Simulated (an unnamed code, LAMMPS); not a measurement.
# A vacancy of O at several sites of glassy 73SiO2-23BaO-4TiO2 (mol %) (72 atoms)

At which site of glassy 73SiO2-23BaO-4TiO2 (mol %) (72 atoms) does a vacancy of O cost least, and what about the site decides it?

Calculated with the unnamed code; Kohn-Sham DFT, PBE, PAW (set soft_2), plane waves.

## (1) The structure

The cell holds 72 atoms: 19 Si, 6 Ba, 1 Ti and 46 O. Cell: a = 10.303 Å, b = 10.303 Å, c = 10.303 Å, α = 90.0°, β = 90.0°, γ = 90.0°. 72 atoms (19 Si, 6 Ba, 1 Ti, 46 O) placed at random at 3.15 g/cm³, melted at 4000 K for 10 ps at fixed volume with the Morse and Coulomb pair potential with partial charges (Pedone, Malavasi, Menziani, Cormack and Segre, J. Phys. Chem. B 110, 11780 (2006)). Quenched from 4000 K to 300 K at 8 K/ps and fixed volume, held 10 ps at zero pressure.

Limits known from the start: The quench rate of 8 K/ps is orders of magnitude faster than experiment, which tends to freeze in extra defects. The network of bonds at the start is that of the classical potential that made the cell, and needn't be the one that DFT or experiment would give. The Brillouin zone is sampled at Γ only, in a cell whose shortest periodic width is 10 Å. Spin–orbit coupling is left out, which matters for the levels of the heavy elements.

## (2) Single point at the start

A single point comes first, to see the forces before anything moves.

Contents of input.yaml:

```yaml
crystal:
  lattice:
    - [10.30279, 0.0, 0.0]
    - [0.0, 10.30279, 0.0]
    - [0.0, 0.0, 10.30279]
  atoms:
    - { symbol: Si, position: [0.41232, 0.99671, 0.83515] }
    - { symbol: Si, position: [0.32641, 0.62654, 0.59352] }
    - { symbol: Si, position: [0.53274, 0.61773, 0.09595] }
    - { symbol: Si, position: [0.99218, 0.39271, 0.75058] }
    - { symbol: Si, position: [0.13682, 0.35139, 0.00817] }
    - { symbol: Si, position: [0.02675, 0.67237, 0.67581] }
    - { symbol: Si, position: [0.03987, 0.08436, 0.10382] }
    - { symbol: Si, position: [0.4688, 0.05716, 0.13325] }
    - { symbol: Si, position: [0.40095, 0.36291, 0.14688] }
    - { symbol: Si, position: [0.0066, 0.53466, 0.2236] }
    - { symbol: Si, position: [0.71296, 0.5819, 0.31622] }
    - { symbol: Si, position: [0.70805, 0.9929, 0.72903] }
    - { symbol: Si, position: [0.74839, 0.74194, 0.58182] }
    - { symbol: Si, position: [0.6684, 0.2917, 0.4021] }
    - { symbol: Si, position: [0.73465, 0.15312, 0.13427] }
    - { symbol: Si, position: [0.87846, 0.19738, 0.57613] }
    - { symbol: Si, position: [0.10544, 0.12223, 0.40414] }
    - { symbol: Si, position: [0.2188, 0.40862, 0.39374] }
    - { symbol: Si, position: [0.54909, 0.61249, 0.79415] }
    - { symbol: Ba, position: [0.23311, 0.80251, 0.30208] }
    - { symbol: Ba, position: [0.07674, 0.98973, 0.75242] }
    - { symbol: Ba, position: [0.45016, 0.97885, 0.4892] }
    - { symbol: Ba, position: [0.20725, 0.70985, 0.96557] }
    - { symbol: Ba, position: [0.8477, 0.77771, 0.01769] }
    - { symbol: Ba, position: [0.41341, 0.3094, 0.69582] }
    - { symbol: Ti, position: [0.72675, 0.40158, 0.93049] }
    - { symbol: O, position: [0.55081, 0.67021, 0.9442] }
    - { symbol: O, position: [0.96294, 0.12634, 0.47009] }
    - { symbol: O, position: [0.04284, 0.43291, 0.10266] }
    - { symbol: O, position: [0.55646, 0.03112, 0.76334] }
    - { symbol: O, position: [0.79068, 0.30388, 0.50932] }
    - { symbol: O, position: [0.09888, 0.20154, 0.01588] }
    - { symbol: O, position: [0.38612, 0.71894, 0.5001] }
    - { symbol: O, position: [0.7852, 0.10659, 0.64846] }
    - { symbol: O, position: [0.31417, 0.09844, 0.7817] }
    - { symbol: O, position: [0.18578, 0.01127, 0.46956] }
    - { symbol: O, position: [0.85597, 0.3806, 0.82255] }
    - { symbol: O, position: [0.72411, 0.22297, 0.27522] }
    - { symbol: O, position: [0.64295, 0.44232, 0.36022] }
    - { symbol: O, position: [0.00137, 0.50853, 0.65282] }
    - { symbol: O, position: [0.10859, 0.39534, 0.86037] }
    - { symbol: O, position: [0.72511, 0.67228, 0.44585] }
    - { symbol: O, position: [0.88012, 0.09506, 0.11079] }
    - { symbol: O, position: [0.16743, 0.26646, 0.42188] }
    - { symbol: O, position: [0.70983, 0.25815, 0.02037] }
    - { symbol: O, position: [0.36851, 0.8587, 0.79088] }
    - { symbol: O, position: [0.63345, 0.65069, 0.20656] }
    - { symbol: O, position: [0.08965, 0.10235, 0.25084] }
    - { symbol: O, position: [0.45209, 0.21505, 0.15048] }
    - { symbol: O, position: [0.38484, 0.66081, 0.12987] }
    - { symbol: O, position: [0.90204, 0.74204, 0.61142] }
    - { symbol: O, position: [0.4115, 0.58857, 0.72294] }
    - { symbol: O, position: [0.27346, 0.48714, 0.52185] }
    - { symbol: O, position: [0.28682, 0.36856, 0.03864] }
    - { symbol: O, position: [0.80543, 0.94876, 0.83286] }
    - { symbol: O, position: [0.01426, 0.69515, 0.82564] }
    - { symbol: O, position: [0.33458, 0.39414, 0.28625] }
    - { symbol: O, position: [0.85833, 0.54276, 0.2766] }
    - { symbol: O, position: [0.39223, 0.98603, 0.23742] }
    - { symbol: O, position: [0.11229, 0.49652, 0.3256] }
    - { symbol: O, position: [0.07947, 0.95303, 0.03432] }
    - { symbol: O, position: [0.50761, 0.45729, 0.09194] }
    - { symbol: O, position: [0.7659, 0.52883, 0.02323] }
    - { symbol: O, position: [0.42081, 0.01756, 0.99112] }
    - { symbol: O, position: [0.16951, 0.68618, 0.63144] }
    - { symbol: O, position: [0.70034, 0.88535, 0.61008] }
    - { symbol: O, position: [0.99182, 0.25583, 0.66786] }
    - { symbol: O, position: [0.042, 0.67681, 0.18034] }
    - { symbol: O, position: [0.59405, 0.45857, 0.82226] }
    - { symbol: O, position: [0.6539, 0.66654, 0.69432] }
    - { symbol: O, position: [0.55782, 0.21966, 0.47812] }
    - { symbol: O, position: [0.62489, 0.03686, 0.14015] }
kpoints:
  mp_grid: { grid: [1, 1, 1] }
hamiltonian:
  xc: pbe
scf:
  occupations: { method: gaussian, width: 0.025 }
output:
  forces: true
```

Run with:

```
> dft run input.yaml --threads 4 --pin off --max-ram 8192MiB --backend cpu --events-out ev --progress --plain --runs-dir out
```

Numbers of over 12 decimals in the logs are rounded to 6 here.

Log:

```text
Engine: dft, aarch64-unknown-linux-gnu
Pseudopotentials: kind: paw
Pseudopotential: Si, paw, valence charge 4, recommended cutoff 420 eV (normal), Si.paw
Pseudopotential: Ba, paw, valence charge 10, recommended cutoff 420 eV (normal), Ba.paw
Pseudopotential: Ti, paw, valence charge 12, recommended cutoff 420 eV (normal), Ti.paw
Pseudopotential: O, paw, valence charge 6, recommended cutoff 420 eV (normal), O.paw
[... 5 lines on functional and potentials left out ...]
Crystal: 72 atoms, lattice volume = 1093.615 Å³
Basis set: ecut = 420 eV, 21367 PW (Γ), exchange–correlation on 144×144×144 points (8 copies of the dense FFT grid, shifted against one another)
Bands: 284, of which v1, the nominal top of the filled ones, is band 212 counted from 1 (211 counted from 0)
Symmetry: 1 space group operations
Space group: P1 (ITA 1), of the structure as read, at distance tolerance 1.0e-4 Å
k-points: 1
[... 9 lines on functional and potentials left out ...]
Initial density: superposition of atomic densities (neutral atoms: chi_scale 0, normalization atom), corrected by the library's trained network
Initial wavefunctions: pseudopotential atomic-orbital guess
Functional: x = pbe(κ = 0.804, μ = 0.219515), c = pbe(β = 0.066725)
SCF iter   1: F=—  HF=-76462.326010 eV  |F-HF|=—  |Δ(HF+E_count)|=         —  Δρ=2.40e-3  dr2=9.31e-2  ethr=1.77e-3  ⟨swp⟩=7.0  Hψ=1456  notcnv=0  defer=45
preconditioner: auto → Resta (q_TF=auto, 2.330 Å⁻¹)  ε∞=3.3  [insulator: Δε(μ)=3.795 eV  Ē_g=14.772 eV  σ=0.025 eV  W_gap=1.00  n_scr=250 (ndim 8)  ℏωp=22.6 eV  f_vac=0.141  D(μ)=0.00/eV (n_scr^D=0)  ε∞_Penn≈3.3]
SCF iter   2: F=—  HF=-76462.324282 eV  |F-HF|=—  |Δ(HF+E_count)|=   1.73e-3  Δρ=1.44e-3  dr2=2.18e-2  ethr=2.20e-5  ⟨swp⟩=2.0  Hψ=489  notcnv=0  defer=67
SCF iter   3: F=—  HF=-76462.325739 eV  |F-HF|=—  |Δ(HF+E_count)|=   1.46e-3  Δρ=8.36e-4  dr2=1.07e-2  ethr=5.13e-6  ⟨swp⟩=3.0  Hψ=436  notcnv=0  defer=29
automatic band count: iteration 3 solves 246 bands in place of 284: the levels show a gap, and the empty bands left out lie too high to hold charge; the band table lists the bands solved (type scf.n_extra_bands for more)
SCF iter   4: F=—  HF=-76462.325904 eV  |F-HF|=—  |Δ(HF+E_count)|=   1.65e-4  Δρ=3.58e-4  dr2=1.93e-3  ethr=2.53e-6  ⟨swp⟩=3.0  Hψ=435  notcnv=0  defer=29
SCF iter   5: F=—  HF=-76462.325838 eV  |F-HF|=—  |Δ(HF+E_count)|=   6.62e-5  Δρ=1.32e-4  dr2=2.29e-4  ethr=4.56e-7  ⟨swp⟩=2.0  Hψ=433  notcnv=0  defer=29
SCF iter   6: F=—  HF=-76462.325867 eV  |F-HF|=—  |Δ(HF+E_count)|=   2.92e-5  Δρ=5.45e-5  dr2=3.70e-5  ethr=5.39e-8  ⟨swp⟩=2.0  Hψ=428  notcnv=0  defer=29
SCF iter   7: F=—  HF=-76462.327059 eV  |F-HF|=—  |Δ(HF+E_count)|=   1.19e-3  Δρ=2.04e-5  dr2=4.64e-6  ethr=8.73e-9  ⟨swp⟩=2.0  Hψ=458  notcnv=0  defer=29
SCF iter   8: F=—  HF=-76462.327061 eV  |F-HF|=—  |Δ(HF+E_count)|=   2.13e-6  Δρ=9.53e-6  dr2=9.73e-7  ethr=1.09e-9  ⟨swp⟩=2.0  Hψ=402  notcnv=0  defer=29
SCF iter   9: F=—  HF=-76462.327062 eV  |F-HF|=—  |Δ(HF+E_count)|=   3.03e-7  Δρ=3.31e-6  dr2=1.19e-7  ethr=2.30e-10  ⟨swp⟩=2.0  Hψ=388  notcnv=0  defer=29
SCF iter  10: F=-76462.327062 eV  HF=-76462.327062 eV  |F-HF|=8.29e-9  |Δ(HF+E_count)|=   3.20e-8  Δρ=1.67e-6  dr2=3.06e-8  ethr=2.36e-11  ⟨swp⟩=4.0  Hψ=886  notcnv=0
SCF 1 converged in 10 iterations: F = -76462.327062 eV  dr2 = 3.06e-8
  greatest PAW one-centre occupation: 0.999 electrons in one spin orbital (limit 2), on the Ti atom at site 25 (counted from 0), in its partial waves of l = 0
SCF converged after 10 iterations
Free energy (F): -76462.327062 eV
Harris-Foulkes:  -76462.327062 eV  (|F-HF|=8.29e-9)
Internal energy: -76462.327062 eV  (E = F + TS)
E sigma→0 (E₀):  -76462.327062 eV
Fermi energy:    6.251477 eV
--- Per-component energies (eV) ---
  E_band       = -1890.539592
  E_kinetic    = 10367.425147
  E_local      = -28276.034243  (includes V_loc(G=0)·N_el)
  E_nonlocal   = 3021.421624
  E_hartree    = 10670.899922
  E_xc         = -5597.321159
  E_vxc        = -6218.929252  (∫ρ·V_xc dr)
  E_paw        = -49461.239811  (= ΣΔE_a)
  E_vpaw       = -2126.341183  (= ΣTr[D̂ρ^β])
  E_aug_tail   = 0.117929  (compensation charges beyond the density's cutoff)
  E_ewald      = -17187.596470
  E_smearing   = -0.000000  (= −TS)
  E_closure    = -0.000000  (closes the sum)
  Σ components = -76462.327062   (vs F -76462.327062, Δ=0.00e0)
--- Forces (eV/Å), atoms counted from 1 ---
  atom   1  Si     1.19361744    -0.67694585     0.97466626
  atom   2  Si    -4.13626826    -1.63943475     1.37827928
  atom   3  Si    -4.41370219    -1.69895319    -1.69354525
  atom   4  Si    -0.70985923    -1.13398924     0.96570795
  atom   5  Si    -1.22661777    -0.40914722     0.54909187
  atom   6  Si    -2.65170881    -4.48526990     0.97863916
  atom   7  Si    -0.78956769    -0.00747219    -0.23135089
  atom   8  Si     0.41733031     2.09978375    -1.59545701
  atom   9  Si    -0.71032160    -1.57123476     0.94188139
  atom  10  Si    -1.04147258     0.07986917    -2.16428093
  atom  11  Si     0.72084920    -3.75760121     2.76366178
  atom  12  Si    -0.31855619     0.69072302    -0.85580280
  atom  13  Si    -1.18876229    -1.58601166     1.93885592
  atom  14  Si     1.22445621     1.01196916     1.17834134
[...]
atom  71  O     -2.02964515    -0.72169683     0.76248467
  atom  72  O      1.79136701    -0.53607087    -0.27090869
  max |Σ_I F_I| component: 1.13e-4 eV/Å
```

Wall time 9.1 s (4 threads of Arm Neoverse V1, shared host); peak memory 1.3 GiB; 35 s of CPU time.

The r.m.s. force at the start is 1.3 eV/Å.

## (3) Relaxation

The atoms are relaxed in the fixed cell, aiming at the force tolerance of the input.

Contents of input.yaml:

```yaml
crystal:
  lattice:
    - [10.30279, 0.0, 0.0]
    - [0.0, 10.30279, 0.0]
    - [0.0, 0.0, 10.30279]
  atoms:
    [... the 72 atom lines of step 2 ...]
kpoints:
  mp_grid: { grid: [1, 1, 1] }
hamiltonian:
  xc: pbe
scf:
  occupations: { method: gaussian, width: 0.025 }
output:
  forces: true
relax:
  f_tol: 0.05
  max_steps: 120
```

Log:

```text
[...]
Crystal: 72 atoms, lattice volume = 1093.615 Å³
Basis set: ecut = 420 eV, 21367 PW (Γ), exchange–correlation on 144×144×144 points (8 copies of the dense FFT grid, shifted against one another)
Bands: 284, of which v1, the nominal top of the filled ones, is band 212 counted from 1 (211 counted from 0)
Symmetry: 1 space group operations
[...]
k-points: 1
[...]
SCF iter   1: F=—  HF=-76462.326010 eV  |F-HF|=—  |Δ(HF+E_count)|=         —  Δρ=2.40e-3  dr2=9.31e-2  ethr=1.77e-3  ⟨swp⟩=7.0  Hψ=1456  notcnv=0  defer=45
[...]
SCF iter   5: F=—  HF=-76462.327001 eV  |F-HF|=—  |Δ(HF+E_count)|=   7.20e-5  Δρ=1.30e-4  dr2=2.25e-4  ethr=4.53e-7  ⟨swp⟩=2.0  Hψ=433  notcnv=0  defer=67
SCF iter   6: F=-76462.327050 eV  HF=-76462.327049 eV  |F-HF|=5.29e-7  |Δ(HF+E_count)|=   4.79e-5  Δρ=5.44e-5  dr2=3.62e-5  ethr=1.47e-8  ⟨swp⟩=3.0  Hψ=928  notcnv=0
SCF 1 converged in 6 iterations: F = -76462.327050 eV  dr2 = 3.62e-5
[...]
relax step   1: F+E_penalty+E_count = -76462.32704980 eV  Δ(F+E_penalty+E_count) = +0.000e0 eV  max|allowed force component| = 4.485e0 eV/Å  Δτ_max = 0.0000 Å  (6 SCF iters, dr2 threshold 6.25e-5 eV, accepted)
[...]
relax step   2: F+E_penalty+E_count = -76465.52947234 eV  Δ(F+E_penalty+E_count) = -3.202e0 eV  max|allowed force component| = 2.998e0 eV/Å  Δτ_max = 0.1922 Å  (7 SCF iters, dr2 threshold 1.00e-4 eV, accepted)
[...]
relax step   3: F+E_penalty+E_count = -76467.41498137 eV  Δ(F+E_penalty+E_count) = -1.886e0 eV  max|allowed force component| = 1.107e0 eV/Å  Δτ_max = 0.1949 Å  (7 SCF iters, dr2 threshold 1.00e-4 eV, accepted)
relax step   4: F+E_penalty+E_count = -76468.07787738 eV  Δ(F+E_penalty+E_count) = -6.629e-1 eV  max|allowed force component| = 6.468e-1 eV/Å  Δτ_max = 0.2000 Å  (7 SCF iters, dr2 threshold 1.00e-4 eV, accepted)
relax step   5: F+E_penalty+E_count = -76468.33554937 eV  Δ(F+E_penalty+E_count) = -2.577e-1 eV  max|allowed force component| = 5.831e-1 eV/Å  Δτ_max = 0.1951 Å  (7 SCF iters, dr2 threshold 5.71e-5 eV, accepted)
relax step   6: F+E_penalty+E_count = -76468.38224978 eV  Δ(F+E_penalty+E_count) = -4.670e-2 eV  max|allowed force component| = 1.071e0 eV/Å  Δτ_max = 0.2000 Å  (8 SCF iters, dr2 threshold 1.00e-4 eV, accepted)
relax step   7: F+E_penalty+E_count = -76468.52829770 eV  Δ(F+E_penalty+E_count) = -1.460e-1 eV  max|allowed force component| = 2.701e-1 eV/Å  Δτ_max = 0.1011 Å  (6 SCF iters, dr2 threshold 1.00e-4 eV, accepted)
relax step   8: F+E_penalty+E_count = -76468.60998828 eV  Δ(F+E_penalty+E_count) = -8.169e-2 eV  max|allowed force component| = 2.223e-1 eV/Å  Δτ_max = 0.2000 Å  (8 SCF iters, dr2 threshold 4.64e-6 eV, accepted)
relax step   9: F+E_penalty+E_count = -76468.51985490 eV  Δ(F+E_penalty+E_count) = +9.013e-2 eV  max|allowed force component| = 7.720e-1 eV/Å  Δτ_max = 0.2000 Å  (8 SCF iters, dr2 threshold 3.14e-6 eV, rejected (line search))
relax step  10: F+E_penalty+E_count = -76468.63776915 eV  Δ(F+E_penalty+E_count) = -2.778e-2 eV  max|allowed force component| = 1.085e-1 eV/Å  Δτ_max = 0.0824 Å  (9 SCF iters, accepted)
relax step  11: F+E_penalty+E_count = -76468.64073132 eV  Δ(F+E_penalty+E_count) = -2.962e-3 eV  max|allowed force component| = 3.446e-1 eV/Å  Δτ_max = 0.1000 Å  (8 SCF iters, dr2 threshold 2.80e-6 eV, accepted)
relax step  12: F+E_penalty+E_count = -76468.65105860 eV  Δ(F+E_penalty+E_count) = -1.033e-2 eV  max|allowed force component| = 3.950e-2 eV/Å  Δτ_max = 0.0609 Å  (6 SCF iters, dr2 threshold 2.83e-5 eV, accepted)
[...]
relax step  13: F+E_penalty+E_count = -76468.65106339 eV  Δ(F+E_penalty+E_count) = -4.790e-6 eV  max|allowed force component| = 3.975e-2 eV/Å  Δτ_max = 0.0000 Å  (5 SCF iters, accepted)
SCF converged after 5 iterations
Free energy (F): -76468.651063 eV
[...]
Internal energy: -76468.651063 eV  (E = F + TS)
E sigma→0 (E₀):  -76468.651063 eV
Fermi energy:    5.955543 eV
[...]
Σ components = -76468.651063   (vs F -76468.651063, Δ=0.00e0)
--- Forces (eV/Å), atoms counted from 1 ---
  atom   1  Si     0.00217310     0.03974693     0.00467648
  atom   2  Si     0.01579072    -0.00694564     0.00079257
  atom   3  Si     0.02271990    -0.02963538    -0.01464836
  atom   4  Si     0.03100137    -0.00233265    -0.00941439
[...]
atom  72  O     -0.00248937     0.00492866     0.00387264
  max |Σ_I F_I| component: 1.22e-4 eV/Å
--- Relaxed structure (13 steps of the walk, 12 accepted, 0 SCFs on fresh bases) ---
  F+E_penalty+E_count = -76468.65106339 eV   max|allowed force component| = 3.975e-2 eV/Å
  atoms:
    - { symbol: Si, position: [0.416346, 1.015940, 0.828330] }
    - { symbol: Si, position: [0.309446, 0.639528, 0.582329] }
    - { symbol: Si, position: [0.509961, 0.616489, 0.097873] }
    - { symbol: Si, position: [0.974911, 0.383606, 0.763652] }
[...]
- { symbol: O, position: [0.633090, 0.033759, 0.150234] }
```

The job ended after 93 s (4 threads; peak memory 1.3 GiB; 5.9 min of CPU time).

The relaxation converged after 13 steps, 6.32 eV below its start, with a largest force component of 0.040 eV/Å.

(Continued in part 2 of 3.)

[Logs are printed without paths, hosts, clocks, repeated set-up lines and the standing remarks that a program may print on its own settings, such as how far it seeks lower states.]

[Hosts, paths, dates, database ids (printed as entryN), source tags and the programs' standing remarks are cut or masked in the printed files.]
